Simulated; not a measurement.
# Bands by layer and vacuum level of the (110) face of TiO2 (24-atom slab), part 4 of 5

Aim: the bands that angle-resolved photoemission would see on the (110) face of TiO2 (24-atom slab), and the vacuum level.

From the literature, measured:
- Work function, sputtered TiO2(110) surface, earlier experiment: 5.3 eV (sputtered (reduced) TiO2(110) surface; Literature value for a sputtered, reduced (defective, carrier-doped) surface, not the ideal stoichiometric one). Quoted in “Electrostatic potential measurement at the Pt/TiO2 interface using electron holography”, 2021, arxiv:2104.14774.
- Band energy, valence band maximum relative to vacuum, (110) face: -7.2 eV (ultraviolet photoelectron spectroscopy; single-crystal substrate, roughness 0.3 nm; UPS onset on a substrate crystal; surface termination and cleanliness not specified in passage). “Effect of Single-Crystal TiO2/Perovskite Band Alignment on the Kinetics of Electron Extraction”, 2024, pmc:10895670.

DFT, PBE, plane-wave PAW, scalar-relativistic; PAW set soft_1.

So far, gap on the k-mesh (eV): step 3 (relaxation) 1.70.

### Step 4. Bands by layer (continued)

Simulated valence spectra by photon energy, shown to 13 eV, since a deeper line would dwarf them at some energies; the 100 % can be that line's tail at the edge; this run's widths, added to any smearing of the DOS itself: Gaussian 0.45 eV, Lorentzian 0.05 eV. Intensity against binding energy, zero at the valence-band maximum; values in % of the maximum within 13 eV:

```
binding energy (eV)  21.2 eV  100 eV  600 eV  1486.7 eV  5950 eV
               -1.0    0.425   0.433   0.428      0.441    0.473
               -0.5    0.995   0.997   0.956      0.951    0.894
                0.0     14.3    14.0    13.0       12.5     9.73
                0.5     66.5    68.2    61.8       59.8     51.2
                1.0     73.2    75.7    70.7       69.3     63.3
                1.5     68.6    66.8    66.0       64.6     56.2
                2.0     96.0    95.2    94.9       94.2     87.6
                2.5     92.7    94.6    94.5       95.6     99.9
                3.0     69.6    71.8    73.7       76.0     87.5
                3.5     61.5    63.9    66.9       69.5     83.6
                4.0     83.9    89.6    90.4       87.9     87.2
                4.5     75.0    74.7    81.6       81.2     86.1
                5.0     47.9    47.2    53.7       56.0     72.0
                5.5     18.0    17.7    21.0       22.8     33.7
                6.0     2.41    2.31    2.86       3.21     5.03
                6.5    0.435   0.445   0.526      0.603    0.906
                7.0    0.268   0.279   0.344      0.418    0.680
                7.5    0.190   0.203   0.265      0.345    0.611
                8.0    0.144   0.158   0.223      0.310    0.596
                8.5    0.114   0.130   0.200      0.297    0.611
                9.0   0.0934   0.110   0.188      0.298    0.650
                9.5   0.0779  0.0969   0.184      0.311    0.711
               10.0   0.0661  0.0879   0.188      0.335    0.797
               10.5   0.0569  0.0823   0.199      0.371    0.912
               11.0   0.0495  0.0797   0.219      0.423     1.07
               11.5        -  0.0801   0.249      0.497     1.28
               12.0        -  0.0841   0.293      0.602     1.57
               12.5        -  0.0929   0.361      0.756     1.99
```

Maxima picked by a test of local sharpness, so broad peaks and shoulders can be missing; peaks within 0.45 eV of a curve's cut are left out. Valence peaks, by row:

```csv
photon energy (eV),binding energy (eV),height (% of the maximum within 13 eV),main shell,its share (%)
21.2,4.107,85.49,O 2p,74.62
21.2,2.157,100,O 2p,87.27
21.2,0.807,76.35,O 2p,90.62
100,16.81,68.47,O 2s,86.33
100,15.61,39.38,O 2s,88.67
100,4.057,90.52,O 2p,63.23
100,2.207,100,O 2p,79.28
100,0.807,80.22,O 2p,85.07
600,16.81,402.6,O 2s,96.95
600,15.61,197.6,O 2s,97.49
600,4.107,91.88,O 2p,59.96
600,2.207,100,O 2p,74.79
600,0.857,72.89,O 2p,79.69
1487,16.81,897.2,O 2s,98.03
1487,15.61,426.5,O 2s,98.5
1487,4.107,89.23,O 2p,58.76
1487,2.207,100,O 2p,70.82
1487,0.857,71.26,O 2p,75.73
5950,16.81,2429,O 2s,97.58
5950,15.66,1127,O 2s,98.3
5950,4.207,87.88,O 2p,41.29
5950,2.457,100,O 2p,45.13
5950,0.857,64.9,O 2p,56.33
```

From the valence-band maximum. The planar mean, electrostatic potential by z:

z (Å), planar mean, electrostatic potential (eV) and a bar from the least value:
```
        0        7.3 ##############################
        1        7.3 ##############################
        2        7.3 ##############################
        3        7.3 ##############################
        4        7.3 ##############################
        5        7.3 ##############################
        6        7.3 ##############################
        7        7.0 ##############################
        8        1.3 ######################
        9      -13.9 
       10       -1.5 ##################
       11        0.7 #####################
       12       -7.7 #########
       13       -8.5 ########
       14        0.9 #####################
       15       -2.5 ################
       16      -13.5 #
       17        1.0 #####################
       18        0.5 ####################
       19      -13.8 
       20       -0.9 ##################
       21        6.5 #############################
       22        7.3 ##############################
       23        7.3 ##############################
       24        7.3 ##############################
       25        7.3 ##############################
       26        7.3 ##############################
       27        7.3 ##############################
       28        7.3 ##############################
```

The intensity has structure finer than the step of the table below, so its rows give means over 1 eV, whole bins alone (the curve runs from -20.1 to 1.42 eV). Peaks (eV: height): O K -4.2: 75.4, -2.2: 99.9; O K, E along x -4.1: 89.1, -2.3: 110; O K, E along y -4.3: 83.0, -2.1: 88.9; O K, E along z -2.2: 103; Ti L-alpha -16.9: 26.6, -4.2: 99.8.

Shapes are the site's partial DOS without matrix elements, which overweights lines from ligand s bands. Table of intensity by emission energy less the core level's binding energy, zero at the valence-band maximum; means over each step; values in % of the unpolarised maximum:

| emission energy less the core level's binding energy (eV) | O K | O K, E along x | O K, E along y | O K, E along z | Ti L-alpha |
| --- | --- | --- | --- | --- | --- |
| -19 | 0.0436 | 0.0416 | 0.0442 | 0.0451 | 0.547 |
| -18 | 0.137 | 0.104 | 0.156 | 0.152 | 6.28 |
| -17 | 0.311 | 0.229 | 0.415 | 0.290 | 22.1 |
| -16 | 0.242 | 0.144 | 0.234 | 0.350 | 11.9 |
| -15 | 0.124 | 0.101 | 0.0831 | 0.188 | 3.05 |
| -14 | 0.0835 | 0.0836 | 0.0825 | 0.0843 | 0.399 |
| -13 | 0.0989 | 0.100 | 0.0986 | 0.0979 | 0.260 |
| -12 | 0.122 | 0.124 | 0.122 | 0.120 | 0.239 |
| -11 | 0.156 | 0.159 | 0.156 | 0.153 | 0.263 |
| -10 | 0.208 | 0.212 | 0.209 | 0.204 | 0.326 |
| -9 | 0.295 | 0.299 | 0.296 | 0.289 | 0.449 |
| -8 | 0.459 | 0.460 | 0.464 | 0.452 | 0.707 |
| -7 | 0.879 | 0.835 | 0.894 | 0.908 | 1.42 |
| -6 | 6.63 | 3.33 | 6.46 | 10.1 | 10.1 |
| -5 | 46.5 | 45.6 | 52.9 | 40.9 | 60.8 |
| -4 | 70.6 | 83.6 | 68.6 | 59.6 | 90.2 |
| -3 | 72.7 | 88.4 | 61.3 | 68.3 | 61.6 |
| -2 | 91.7 | 96.1 | 84.7 | 94.3 | 52.9 |
| -1 | 72.5 | 53.8 | 76.7 | 87.1 | 32.6 |
| 0 | 25.8 | 15.7 | 34.9 | 26.8 | 8.89 |

Recipe: projected DOS times atomic cross section and asymmetry factor (unpolarised light, 54.7° from the beam), occupied states only, Fermi edge at 20 K, a Lorentzian width of 0.05 eV growing by 0 eV per eV of binding energy, and a resolution of 0.45 eV. Each atom is damped by exp[−depth/(λ cos θ)], θ = 0° from the normal, λ from the universal curve. Curves are cut 10 eV under the photon energy, above any shell that the free atom's threshold puts out of reach, or at the lower edge of the window: 11.2 eV at 21.2 eV, 20.1 eV at 100 eV, 20.1 eV at 600 eV, 20.1 eV at 1486.7 eV and 20.1 eV at 5950 eV. A star in tables and legends marks shells that hold the states left over by the projection (0.4 % of the filled ones), a stand-in for orbitals that the files don't project on. Matrix elements of the solid and inelastic losses aren't modelled, nor non-dipole terms, which matter above 3 keV.

How the area divides among the shells (%):

```csv
shell,21.2 eV,100 eV,600 eV,1486.7 eV,5950 eV
O 2s,0.0,19.4,61.0,78.0,88.9
O 2p,83.4,58.3,26.9,14.5,4.2
Ti 4s,0.0,0.2,1.0,2.2,5.7
Ti 3d,16.5,22.0,10.8,5.0,0.9
```

Regions along c: top from 17.4 to 24.3 Å, middle from 11.3 to 17.0 Å.

The largest force component on a free atom is 0.028 eV/Å, so the atoms are at rest for these settings too. The starting moments died away, so the state found is non-magnetic.

### Step 5. Z+1 stand-in on atom 1

System of this step: Ti16O31F. The cell holds 48 atoms: 1 F, 31 O and 16 Ti. Cell: a = 5.915 Å, b = 6.494 Å, c = 28.275 Å, α = 90.0°, β = 90.0°, γ = 90.0°. It derives from TiO2. Regions: L1, 2 atoms (1 F and 1 O); L2, 8 atoms (4 Ti and 4 O); L3, 2 atoms (2 O); mid, 20 atoms (8 Ti and 12 O); rest, 16 atoms (12 O and 4 Ti). Vacuum lies along c.

An atom with a screened core hole acts much like the next element, so total energies with that element on different sites give core-level shifts. The cell is repeated 2×1×1 to part the stand-in from its images.

input.yaml

```yaml
crystal:
  lattice:
    - [5.9148, 0.0, 0.0]
    - [0.0, 6.4943515211, 0.0]
    - [0.0, 0.0, 28.2748439231]
  atoms:
    - { symbol: F, position: [0.5, 0.5, 0.7164667009] }
    - { symbol: O, position: [1.0, 0.5, 0.7164667009] }
    - { symbol: Ti, position: [0.25, 0.5, 0.6782372302], spin: -0.6 }
    - { symbol: Ti, position: [0.75, 0.5, 0.6782372302], spin: -0.6 }
    - { symbol: Ti, position: [0.5, 0.0, 0.6693645718], spin: 0.6 }
    - { symbol: Ti, position: [1.0, 0.0, 0.6693645718], spin: 0.6 }
    - { symbol: O, position: [0.25, 0.8137769085, 0.6803885846] }
    - { symbol: O, position: [0.75, 0.8137769085, 0.6803885846] }
    - { symbol: O, position: [0.25, 0.1862230915, 0.6803885846] }
    - { symbol: O, position: [0.75, 0.1862230915, 0.6803885846] }
    - { symbol: O, position: [0.5, 0.5, 0.6257174102] }
    - { symbol: O, position: [1.0, 0.5, 0.6257174102] }
    - { symbol: O, position: [0.5, 0.0, 0.6043453212] }
    - { symbol: O, position: [1.0, 0.0, 0.6043453212] }
    - { symbol: Ti, position: [0.25, 0.0, 0.557421639], spin: -0.6 }
    - { symbol: Ti, position: [0.75, 0.0, 0.557421639], spin: -0.6 }
    - { symbol: Ti, position: [0.5, 0.5, 0.557421639], spin: 0.6 }
    - { symbol: Ti, position: [1.0, 0.5, 0.557421639], spin: 0.6 }
    - { symbol: O, position: [0.25, 0.30496, 0.557421639] }
    - { symbol: O, position: [0.75, 0.30496, 0.557421639] }
    - { symbol: O, position: [0.25, 0.69504, 0.557421639] }
    - { symbol: O, position: [0.75, 0.69504, 0.557421639] }
    - { symbol: O, position: [0.5, 0.0, 0.512623573] }
    - { symbol: O, position: [1.0, 0.0, 0.512623573] }
    - { symbol: O, position: [0.5, 0.5, 0.487376427] }
    - { symbol: O, position: [1.0, 0.5, 0.487376427] }
    - { symbol: Ti, position: [0.25, 0.5, 0.442578361], spin: -0.6 }
    - { symbol: Ti, position: [0.75, 0.5, 0.442578361], spin: -0.6 }
    - { symbol: Ti, position: [0.5, 0.0, 0.442578361], spin: 0.6 }
    - { symbol: Ti, position: [1.0, 0.0, 0.442578361], spin: 0.6 }
    - { symbol: O, position: [0.25, 0.80496, 0.442578361] }
    - { symbol: O, position: [0.75, 0.80496, 0.442578361] }
    - { symbol: O, position: [0.25, 0.19504, 0.442578361] }
    - { symbol: O, position: [0.75, 0.19504, 0.442578361] }
    - { symbol: O, position: [0.5, 0.5, 0.3956546788] }
    - { symbol: O, position: [1.0, 0.5, 0.3956546788] }
    - { symbol: O, position: [0.5, 0.0, 0.3742825898] }
    - { symbol: O, position: [1.0, 0.0, 0.3742825898] }
    - { symbol: Ti, position: [0.25, 0.0, 0.3217627698], spin: -0.6 }
    - { symbol: Ti, position: [0.75, 0.0, 0.3217627698], spin: -0.6 }
    - { symbol: Ti, position: [0.5, 0.5, 0.3306354282], spin: 0.6 }
    - { symbol: Ti, position: [1.0, 0.5, 0.3306354282], spin: 0.6 }
    - { symbol: O, position: [0.25, 0.3137769085, 0.3196114154] }
    - { symbol: O, position: [0.75, 0.3137769085, 0.3196114154] }
    - { symbol: O, position: [0.25, 0.6862230915, 0.3196114154] }
    - { symbol: O, position: [0.75, 0.6862230915, 0.3196114154] }
    - { symbol: O, position: [0.5, 0.0, 0.2835332991] }
    - { symbol: O, position: [1.0, 0.0, 0.2835332991] }
magnetization:
  spin_polarized: true
kpoints:
  mp_grid: { grid: [6, 4, 1] }
scf:
  occupations: { method: fermi_dirac, width: 0.02 }
  n_extra_bands: 20
hamiltonian:
  xc: pbe
  pseudopotentials: { kind: paw, paw: { folder: soft_1 } }
output:
  forces: true
  write_potential: true
  volumetric_format: []
efield:
  axis: 3
  dipole_correction: true
```

The run is started by

```console
$ dft run input.yaml --threads 4 --pin off --max-ram 14336MiB --backend cpu --events-out ev --progress --plain --runs-dir out
```

Numbers of over 12 decimals in the logs are rounded to 6 here.

Output:

```text
[...]
Crystal: 48 atoms, lattice volume = 1086.116 Å³
Basis set: ecut = 420 eV, 21237 PW (Γ), exchange–correlation on 80×90×384 points (8 copies of the dense FFT grid, shifted against one another)
Bands: 213, of which v1, the nominal top of the filled ones, is band 193 counted from 1 (192 counted from 0)
Symmetry: 4 space group operations
k-points: 12 of 24
[...]
Starting moments: Σ|m| = 9.6 μB on 16 of 48 sites
[...]
SCF iter   1: F=—  HF=-58538.377377 eV  |F-HF|=—  |Δ(HF+E_count)|=         —  Δρ=8.37e-2 (↑8.37e-2 ↓8.27e-2)  dr2=3.06e2  dr2_m=2.17e0  M=-0.716 μB ∫|m|=1.708 μB  β_m=0.30  ethr=3.10e-3  p=0.000 e·Å  D=1.93e-10 V/Å  ΔV_dip=-0.00 eV  dr2_dipole=2.84e0  V_vac-E_F(+/−)=6.84/6.84 eV  ⟨swp⟩=5.3  Hψ=19227  notcnv=0  defer=1
[...]
efield: sawtooth ramp at fractional position 0.9500 (placed from the atoms, in the widest stretch of the axis that holds none; the zero of the levels goes with the place), width 0.1000; the density the first Hamiltonian is built on has a dipole p = 0.000 e·Å; the dipole correction subtracts the counter field D = 1.93e-10 V/Å, which shifts the + side's vacuum level by -0.00 eV against the − side's; the planar-averaged density in the ramp window peaks in size at 5.4e-7 e/Å³
[...]
spin=Collinear: LDOS preconditioning applied to the charge; magnetization (m = ρ↑ − ρ↓) channel mixes plain (no charge-response kernel on spin).
SCF iter   2: F=—  HF=-58465.066900 eV  |F-HF|=—  |Δ(HF+E_count)|=    7.33e1  Δρ=3.30e-2 (↑3.30e-2 ↓3.07e-2)  dr2=4.90e1  dr2_m=1.05e0  M=-0.995 μB ∫|m|=1.776 μB  β_m=0.30  ethr=3.10e-3  p=0.284 e·Å  D=4.73e-2 V/Å  ΔV_dip=-1.34 eV  dr2_dipole=1.04e0  V_vac-E_F(+/−)=5.78/7.12 eV  ⟨swp⟩=4.4  Hψ=14356  notcnv=0  defer=71  κ⁻¹=1.0e0(r=1)
[...]
density mixer auto → broyden: gapped, with many states about μ (density of states about μ 0.69 of a free-electron gas's, 220 screened modes)
SCF iter   3: F=—  HF=-58455.960591 eV  |F-HF|=—  |Δ(HF+E_count)|=    9.11e0  Δρ=1.81e-2 (↑1.57e-2 ↓1.81e-2)  dr2=7.56e0  dr2_m=6.15e-1  M=0.452 μB ∫|m|=1.239 μB  β_m=0.30  ethr=3.10e-3  p=0.536 e·Å  D=8.93e-2 V/Å  ΔV_dip=-2.53 eV  dr2_dipole=3.54e-1  V_vac-E_F(+/−)=4.76/7.29 eV  ⟨swp⟩=3.9  Hψ=9724  notcnv=0  defer=216  κ⁻¹=2.0e-1(r=2)
[...]
SCF iter  28: F=-58456.197607 eV  HF=-58456.197607 eV  |F-HF|=6.04e-10  |Δ(HF+E_count)|=  9.31e-10  Δρ=1.27e-7 (↑1.20e-7 ↓1.27e-7)  dr2=2.01e-10  dr2_m=1.25e-10  M=0.970 μB ∫|m|=1.187 μB  ethr=1.00e-12  p=0.359 e·Å  D=5.97e-2 V/Å  ΔV_dip=-1.69 eV  dr2_dipole=3.51e-11  V_vac-E_F(+/−)=3.99/5.68 eV  ⟨swp⟩=6.3  Hψ=24590  notcnv=0
SCF 1 converged in 28 iterations: F = -58456.197607 eV  dr2 = 2.01e-10
[...]
WARN: the starting moments were not kept: 6 of 16 ended reversed and 4 kept their direction, counting a site from 0.1 of the cell's largest site moment. The largest reversed, site 2 (counted from 0, in the order of the report's site_moments_mub), started with -0.6 μB and closes at +1.2e-1 μB in its sphere. The starting moments cancel, and the net magnetisation is 9.8e-1 μB in size, over 0.1 of its absolute magnetisat [...]
[...]
this state was not tested for a lower state beside it, because the mixer in use, unlike msr1, does not test its closes by its own steps (another_mixer; see scf.mixing.algorithm and scf.lower_state_search)
SCF converged after 28 iterations
Magnetization: 0.9703 μB (192.9852 up, 192.0148 down)
Absolute magnetization: 1.1871 μB (∫|ρ↑−ρ↓|, with the PAW one-centre terms)
[...]
Per-site moments (μB) at R_I (Å): [(-0.00290071, 0.755559), (-0.013789, 0.755559), (0.115268, 0.755559), (0.115268, 0.755559), (0.130303, 0.758344), (0.122431, 0.758344), (-0.00869445, 0.798415), (-0.00869445, 0.798415), (-0.00869445, 0.798415), (-0.00869445, 0.798415), (-0.0045981, 0.796559), (-0.00498089, 0.796559), (-0.00570521, 0.758344), (-0.00612619, 0.758344), (0.073250, 0.803155), (0.073250, 0.803155), (0.013 [...]
Free energy (F): -58456.197607 eV
[...]
Internal energy: -58456.177376 eV  (E = F + TS)
E sigma→0 (E₀):  -58456.187492 eV
Entropy (-TS):   -0.020232 eV (-0.421 meV/atom)
Fermi energy:    2.462484 eV
Dipole field:    D = 0.059752 V/Å  (p = 0.358647 e·Å, saw-weighted, corrected)
Work function:   Φ+ = 3.9919 eV   Φ− = 5.6814 eV
Levels:          The Fermi level and band energies are counted from a zero that moves with the ramp; work functions are not
[...]
--- Forces (eV/Å), atoms counted from 1 ---
  atom   1  F     -0.00000000    -0.00000000     2.98452376
  atom   2  O     -0.00000000    -0.00000000     0.23059032
  atom   3  Ti    -3.41384689     0.00000000    -2.99205124
  atom   4  Ti     3.41384689    -0.00000000    -2.99205124
  atom   5  Ti     0.00000000     0.00000000    -0.81936687
  atom   6  Ti     0.00000000     0.00000000    -0.66985728
  atom   7  O      0.21104382    -0.97016369     0.41879814
  atom   8  O     -0.21104382    -0.97016369     0.41879814
  atom   9  O      0.21104382     0.97016369     0.41879814
  atom  10  O     -0.21104382     0.97016369     0.41879814
  atom  11  O     -0.00000000    -0.00000000     1.79172888
  atom  12  O     -0.00000000     0.00000000     1.78165510
  atom  13  O     -0.00000000    -0.00000000     0.49534249
  atom  14  O     -0.00000000     0.00000000     0.56666161
  atom  15  Ti     0.02119477     0.00000000    -1.36819318
  atom  16  Ti    -0.02119477    -0.00000000    -1.36819318
  atom  17  Ti    -0.00000000     0.00000000     0.77782164
  atom  18  Ti    -0.00000000     0.00000000     0.72099829
  atom  19  O      0.00067179    -0.61564682    -0.02646915
  atom  20  O     -0.00067179    -0.61564682    -0.02646915
  atom  21  O      0.00067179     0.61564682    -0.02646915
  atom  22  O     -0.00067179     0.61564682    -0.02646915
  atom  23  O     -0.00000000     0.00000000     1.19949453
  atom  24  O     -0.00000000     0.00000000     1.20031343
  atom  25  O      0.00000000     0.00000000    -0.81798853
  atom  26  O      0.00000000     0.00000000    -0.82842023
  atom  27  Ti    -0.00460406     0.00000000     0.87054210
  atom  28  Ti     0.00460406    -0.00000000     0.87054210
  atom  29  Ti     0.00000000     0.00000000    -2.11273371
  atom  30  Ti     0.00000000     0.00000000    -2.11257471
  atom  31  O      0.00036943    -0.94291954     0.23931913
  atom  32  O     -0.00036943    -0.94291954     0.23931913
  atom  33  O      0.00036943     0.94291954     0.23931913
  atom  34  O     -0.00036943     0.94291954     0.23931913
  atom  35  O     -0.00000000    -0.00000000     0.00915351
  atom  36  O     -0.00000000    -0.00000000     0.00922363
  atom  37  O     -0.00000000    -0.00000000     0.00433825
  atom  38  O     -0.00000000     0.00000000     0.00520979
  atom  39  Ti     0.00025740    -0.00000000     0.00001860
  atom  40  Ti    -0.00025740     0.00000000     0.00001860
  atom  41  Ti    -0.00000000     0.00000000     0.02203651
  atom  42  Ti    -0.00000000     0.00000000     0.02183342
  atom  43  O     -0.00009653    -0.00110303     0.00643493
  atom  44  O      0.00009653    -0.00110303     0.00643493
  atom  45  O     -0.00009653     0.00110303     0.00643493
  atom  46  O      0.00009653     0.00110303     0.00643493
  atom  47  O      0.00000000    -0.00000000    -0.01649337
  atom  48  O      0.00000000    -0.00000000    -0.01646713
  max |Σ_I F_I| component: 1.19e-5 eV/Å
--- Band table (eV; the first three rows and the last of 24) ---
  k-point 0 ↑: bands = [... 189 lower, 0.4628, 0.6818, 0.7316, 2.3828, 2.4069, 2.4629, 2.5767, 2.6612, ... 16 higher]
  k-point 1 ↑: bands = [... 189 lower, 0.3433, 0.4348, 0.5780, 2.4463, 2.4729, 2.4866, 2.5764, 2.7041, ... 16 higher]
  k-point 2 ↑: bands = [... 189 lower, 0.1569, 0.4119, 0.4162, 2.3165, 2.4506, 2.4976, 2.4986, 2.6511, ... 16 higher]
  k-point 11 ↓: bands = [... 189 lower, 0.1235, 0.3711, 0.3712, 2.6528, 2.6539, 2.8521, 2.8583, 2.9261, ... 16 higher]
```

Elapsed: 19 min, on 4 threads of Intel Xeon at 2.50GHz (Skylake/Cascade Lake), shared host; peak memory 6.5 GiB; 70 min of CPU time.

This step gave:

```
free energy             : -58456.1976 eV
energy at zero smearing : -58456.1875 eV
smearing term TS        : 0.02023 eV
Fermi energy            : 2.462 eV
magnetization           : 0.9703 μB
absolute magnetization  : 1.187 μB
symmetry operations     : 4
```

The cell carries a net spin moment of 0.97 μB and an absolute one of 1.19 μB.

[end of part 4 of 5]

[Logs are printed without paths, hosts, clocks, repeated set-up lines and the standing remarks that a program may print on its own settings, such as how far it seeks lower states.]

[Hosts, paths, dates, database ids (printed as entryN), source tags and the programs' standing remarks are cut or masked in the printed files.]

[Maps of the electrostatic potential energy from the program leave out the sawtooth potential of an applied field or a dipole correction, so their vacuum need not be flat; work functions include it.]
